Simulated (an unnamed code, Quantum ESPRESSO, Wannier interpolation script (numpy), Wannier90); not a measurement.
# Mn2N: anomalous Hall and Nernst conductivities from Wannier functions, part 3 of 3

Wanted: a Wannier model of Mn2N with spin–orbit coupling, checked against the run, and its Hall response.

Quantum ESPRESSO and Wannier90; PBEsol with U = 4 eV on Mn, plane waves, spinors with spin–orbit coupling; Wannier interpolation.

So far. Step 2 (The state with spin–orbit coupling): The run ends ferromagnetic, in the typed pattern.

## Step 9: Interpolation on dense meshes

Level of this step: Wannier interpolation of PBEsol+U plane-wave DFT on spinors with spin-orbit coupling, PseudoDojo norm-conserving fully relativistic potentials; rigid bands, intrinsic parts; majority spin along the axis (Wannier interpolation script (numpy)).

Now the model is summed over the zone. Several meshes show the convergence; the finer ones use the symmetry of the state to skip equivalent points.

A script takes Wannier90's subspace and gauge as they are, with no iterations of its own, and reads the exact spin matrices. Pairs of states closer than 0.02 eV are damped in the spin and orbital sums (the key broadening serves the optics alone). Meshes are rounded to multiples of the Wannier mesh, and the results are averaged over the point group, which imposes its zeros and equalities. Vectors are given as (σ_yz, σ_zx, σ_xy). The axis is that of the majority spin, which the programs print as a positive magnetization (up less down electrons); the magnetic moment of electrons points against their spin, so papers that count along it give the other sign.

berry.in

```
seed = w
model = wannier90
reduce_mesh = true
fermi_energy = 17.36588
temperature = 300
threads = 4
electrons = 19
moments = 0.000 -0.000 3.238  0.000 -0.000 3.238  -0.000 0.000 -0.157
meshes = 30 30 18  65 65 39  100 100 60
outer_window = -0.17 39.78
frozen_window = -0.17 19.37
broadening = 0.1
plane = -0.0 -0.5 -0.5  0 1 0  0 0 1
plane_points = 61
node_window = 0.2
node_mesh = 14
```

Run with:

```bash
> python berry.py berry.in
```

Log:

```text
Wannier interpolation of Berry-phase quantities

 bands 50, functions 32, k-points 75 (5 5 3), neighbours 8
 states in the outer window: 46 to 49; frozen: 21 to 23
 subspace: Omega_I = 22.2015 A^2 [...]; least singular value of the projections 2.16e-01; [...]; share on the trial orbitals 0.9500
 total spread 30.9409 A^2
   n      centre (A)                     spread (A^2)
   1    0.0000    1.6306    0.2959     2.1533
   2    0.0000    1.6306    0.3149     2.2006
   3    0.0000    1.6306    1.0739     0.5881
   4    0.0000    1.6306    1.0833     0.7172
   5    0.0000    1.6333    1.0435     0.5997
   6    0.0000    1.6508    1.0108     0.7513
[...]
sums are averaged over 12 operations of the point group (6 with time reversal)
 Fermi level of the model for 19 electrons at 300 K: 17.3502 eV (-16 meV from the typed one)
 model ready after 6 s

 anomalous Hall conductivity at the Fermi level (S/cm)
   mesh            T = 0: yz          zx          xy    |  T: yz          zx          xy       seconds   points summed
   30   30   18          0.0         0.0      -316.0  |         0.0         0.0      -302.3       9.1     16200
   65   65   39          0.0         0.0      -284.5  |         0.0         0.0      -284.6       9.7     17325
  100  100   60          0.0         0.0      -308.9  |         0.0         0.0      -331.5      32.5     58575
 mesh 30 30 18: spin Hall z:xy x:yz y:zx     -56.9     224.0    -922.0; orbital    2109.7     461.5     457.7; Nernst   0.000   0.000  -0.506
 mesh 65 65 39: spin Hall z:xy x:yz y:zx     -36.2     206.5    -919.6; orbital    2090.1     459.2     428.6; Nernst   0.000   0.000   0.677
 mesh 100 100 60: spin Hall z:xy x:yz y:zx     -36.6     220.9    -934.4; orbital    2087.0     434.6     419.3; Nernst   0.000   0.000   0.385
 largest part removed by the averaging on the shifted mesh 30 30 18 (noise of model and mesh): ahc 4, shc 100, ohc 97

 at the Fermi level, T = 300 K: states below 19.000, density of states 1.901 /eV a cell
 anomalous Nernst conductivity yz zx xy (A/(m K)):     0.000     0.000     0.385
 plasma energies xx yy zz (eV):    5.242    5.242    4.459
 spin moment of the model (muB):    0.000    0.000    7.221
 orbital moment about the atoms (muB):   0.0000   0.0000   0.0291
 spin Hall conductivity ((hbar/e) S/cm); rows current, columns field
   x       125.9        0.0        0.0
             0.0     -125.9      220.9
             0.0      934.4        0.0
   y         0.0     -125.9     -220.9
          -125.9        0.0        0.0
          -934.4        0.0        0.0
   z         0.0      -36.6        0.0
            36.6        0.0        0.0
             0.0        0.0        0.0
 orbital (atom-centred) Hall conductivity ((hbar/e) S/cm); rows current, columns field
   x       343.5        0.0        0.0
             0.0     -343.5      434.6
             0.0     -419.3        0.0
   y         0.0     -343.5     -434.6
          -343.5        0.0        0.0
           419.3        0.0        0.0
   z         0.0     2087.0        0.0
         -2087.0        0.0        0.0
             0.0        0.0        0.0
[...]
curvature map on 61 x 61 points: largest |Omega| x y z (A^2)       17.7       14.8       34.0

 touching points of neighbouring bands within 0.2 eV: 36 found (11 s; the search isn't exhaustive)
    k (fractional)              lower band  E-EF (eV)  Chern number
   0.4372  -0.2693   0.3502       19      -0.051 line or unresolved
   0.4773   0.3264  -0.2485       20      -0.180       -1
   0.3278   0.1960  -0.2478       20      -0.187 line or unresolved
  -0.3366  -0.3294   0.3865       20       0.125 line or unresolved
   0.1973   0.4766  -0.2467       20      -0.179       -1
  -0.2683   0.4361  -0.3529       19      -0.043 line or unresolved
   0.3341   0.3351  -0.3868       20       0.126 line or unresolved
  -0.3264  -0.4773  -0.2485       20      -0.180 line or unresolved
   0.3294   0.3366   0.3865       20       0.125 line or unresolved
  -0.1962  -0.4765   0.2479       20      -0.185 line or unresolved
  -0.1682  -0.2744  -0.3393       19      -0.081 line or unresolved
   0.2693  -0.4372   0.3502       19      -0.051 line or unresolved
   0.4347  -0.1681  -0.3540       19      -0.041 line or unresolved
   0.4963  -0.1607  -0.2959       19      -0.179 line or unresolved
   0.1682   0.2651   0.3555       19      -0.038 line or unresolved
   0.1681  -0.4347  -0.3540       19      -0.041 line or unresolved
   0.1962   0.3273   0.2466       20      -0.185 line or unresolved
   0.2744   0.1682  -0.3393       19      -0.081 line or unresolved
  -0.3273  -0.1962   0.2466       20      -0.185 line or unresolved
  -0.4425   0.1679   0.3414       19      -0.074 line or unresolved
  -0.4771  -0.3255   0.2484       20      -0.175       +1
  -0.1605  -0.3334  -0.2996       19      -0.165 line or unresolved
  -0.3351  -0.3341  -0.3868       20       0.126 line or unresolved
  -0.1679   0.4427   0.3411       19      -0.075 line or unresolved
   0.3255   0.4771   0.2484       20      -0.175 line or unresolved
   0.2398  -0.0279   0.0941       19       0.060 line or unresolved
  -0.2651  -0.1682   0.3555       19      -0.038 line or unresolved
   0.3334   0.1605  -0.2996       19      -0.165 line or unresolved
  -0.2709   0.1303   0.1905       19       0.126 line or unresolved
  -0.2715   0.1338  -0.1756       19       0.111 line or unresolved
   0.4765   0.1962   0.2479       20      -0.185       +1
  -0.4361   0.2683  -0.3528       19      -0.043 line or unresolved
  -0.4766  -0.1973  -0.2467       20      -0.179 line or unresolved
  -0.1456  -0.1272  -0.1582       19       0.085 line or unresolved
  -0.1960  -0.3278  -0.2478       20      -0.187 line or unresolved
   0.0279  -0.2398   0.0941       19       0.060 line or unresolved

 done after 73 s
```

It took 73 s on 4 threads of Arm Neoverse V2, shared host; peak memory 0.37 GiB.

The model misses the run's bands near the Fermi energy by more than 50 meV r.m.s. or 400 meV, so its sums are not taken as properties.

Read from the output:

- least singular value of the projections: 0.2164
- miss along the path near the Fermi energy, r.m.s.: 0.0375 eV
- miss along the path near the Fermi energy, largest: 0.4838 eV

## Step 10: Spin Hall conductivity by postw90

postw90 gives one component by its own formula, as a check of size and sign.

w.win

```
(the same file with)
berry = true
berry_task = shc
shc_method = qiao
berry_kmesh = 25 25 15
shc_alpha = 3
shc_beta = 1
shc_gamma = 2
kubo_adpt_smr = false
kubo_smr_fixed_en_width = 0.02
fermi_energy_min = 16.3659
fermi_energy_max = 18.3659
fermi_energy_step = 0.1
```

Run with:

```bash
> OMP_NUM_THREADS=1 mpirun -n 4 postw90.x w > shc.out
```

Log:

```text
[excerpt: banners, tables of k-points and intermediate centres left out]
                                    SYSTEM
                                    ------
                              Lattice Vectors (Ang)
                    a_1     2.824272   0.000000   0.000000
                    a_2    -1.412136   2.445891   0.000000
                    a_3     0.000000   0.000000   4.401665
                   Unit Cell Volume:      30.40609  (Ang^3)
                        Reciprocal-Space Vectors (Ang^-1)
                    b_1     2.224710   1.284437  -0.000000
                    b_2     0.000000   2.568874   0.000000
                    b_3     0.000000  -0.000000   1.427456
 *----------------------------------------------------------------------------*
 |   Site       Fractional Coordinate          Cartesian Coordinate (Ang)     |
 +----------------------------------------------------------------------------+
 | mn   1   0.33333   0.66667   0.24516   |   -0.00000   1.63059   1.07912    |
 | mn   2   0.66667   0.33333   0.75484   |    1.41214   0.81530   3.32255    |
 | n    1   0.00000   0.00000   0.50000   |    0.00000   0.00000   2.20083    |
 *----------------------------------------------------------------------------*
 *-------------------------------- POSTW90 -----------------------------------*
 |  Number of Wannier Functions               :                32             |
 |  Number of electrons per state             :                 1             |
 |  Scissor shift applied to conduction bands :             0.000             |
 |  Number of valence bands                   :       not defined             |
 |  Fermi energy     :      21 steps from   16.366 to   18.366 eV             |
 |  Output verbosity (1=low, 5=high)          :                 1             |
[... cut ...]
 +----------------------------------------------------------------------------+
 | Completeness relation is fully satisfied [Eq. (B1), PRB 56, 12847 (1997)]  |
 +----------------------------------------------------------------------------+
 |                  b_k Vectors (Ang^-1) and Weights (Ang^2)                  |
 |                  ----------------------------------------                  |
 |            No.         b_k(x)      b_k(y)      b_k(z)        w_b           |
 |            ---        --------------------------------     --------        |
 +----------------------------------------------------------------------------+
 |                           b_k Directions (Ang^-1)                          |
 |                           -----------------------                          |
 |            No.           x           y           z                         |
 |            ---        --------------------------------                     |
 +----------------------------------------------------------------------------+
 Reading restart information from file w.chk :
 written on   at 23:02:46 ... done
 Reading overlaps from w.mmn in get_AA_R
 Reading spin matrices from w.spn in get_SS_R : Created
 Reading spin matrices from w.spn in get_SHC_R : Created
 Reading overlaps from w.mmn in get_SHC_R
 Properties calculated in module  b e r r y
   * Spin Hall Conductivity
     Qiao's SHC (Phys.Rev.B 98.214402)
     Fermi energy scan
 Calculation started
 Interpolation grid: 25 25 15
 Using fixed smearing
       fixed smearing width    0.020 eV
 Output data files related to Spin Hall conductivity:
   * w-shc-fermiscan.dat
 All done: postw90 exiting
```

The component asked for, y:zx, has its spin off the axis of the moments.

T = 0 K, mesh [25, 25, 15]. Table of spin Hall conductivity, y:zx by shift of the Fermi energy, zero at the Fermi energy typed for the model:

| shift of the Fermi energy (eV) | spin Hall conductivity, y:zx ((hbar/e) S/cm) |
| --- | --- |
| -1.000 | -490 |
| -0.900 | -677 |
| -0.800 | 34.7 |
| -0.700 | 314 |
| -0.600 | -288 |
| -0.500 | 16.4 |
| -0.400 | -193 |
| -0.300 | -179 |
| -0.200 | 78.9 |
| -0.100 | -1137 |
| 0.000 | -1803 |
| 0.100 | 59.2 |
| 0.200 | -63.2 |
| 0.300 | -37.2 |
| 0.400 | -310 |
| 0.500 | -60.1 |
| 0.600 | -370 |
| 0.700 | -119 |
| 0.800 | -77.3 |
| 0.900 | 32.4 |
| 1.000 | 97.2 |

The scan is centred on the Fermi energy typed for the model. At zero temperature and on this coarse mesh it is a rough check.

## Step 11: What came out

| Quantity | Value |
| --- | --- |
| Hall conductivities | none obtained |

In words: No Hall value is taken from this chain: the model missed its limits, as told above.

[Logs and program files are shortened in this print: banners, set-up blocks, solver, clock and traceback lines can be left out without a mark of their own.]

[Logs are printed without paths, hosts, clocks, repeated set-up lines and the standing remarks that a program may print on its own settings, such as how far it seeks lower states.]

[Hosts, paths, dates, database ids (printed as entryN), source tags and the programs' standing remarks are cut or masked in the printed files.]

[Where a cell is said to come from a database of computed structures, the database is the Materials Project.]

[Lattice constants of own cells that a recipe calls measured were typed without a cited source.]

[This study's Quantum ESPRESSO runs used version 7.5.]
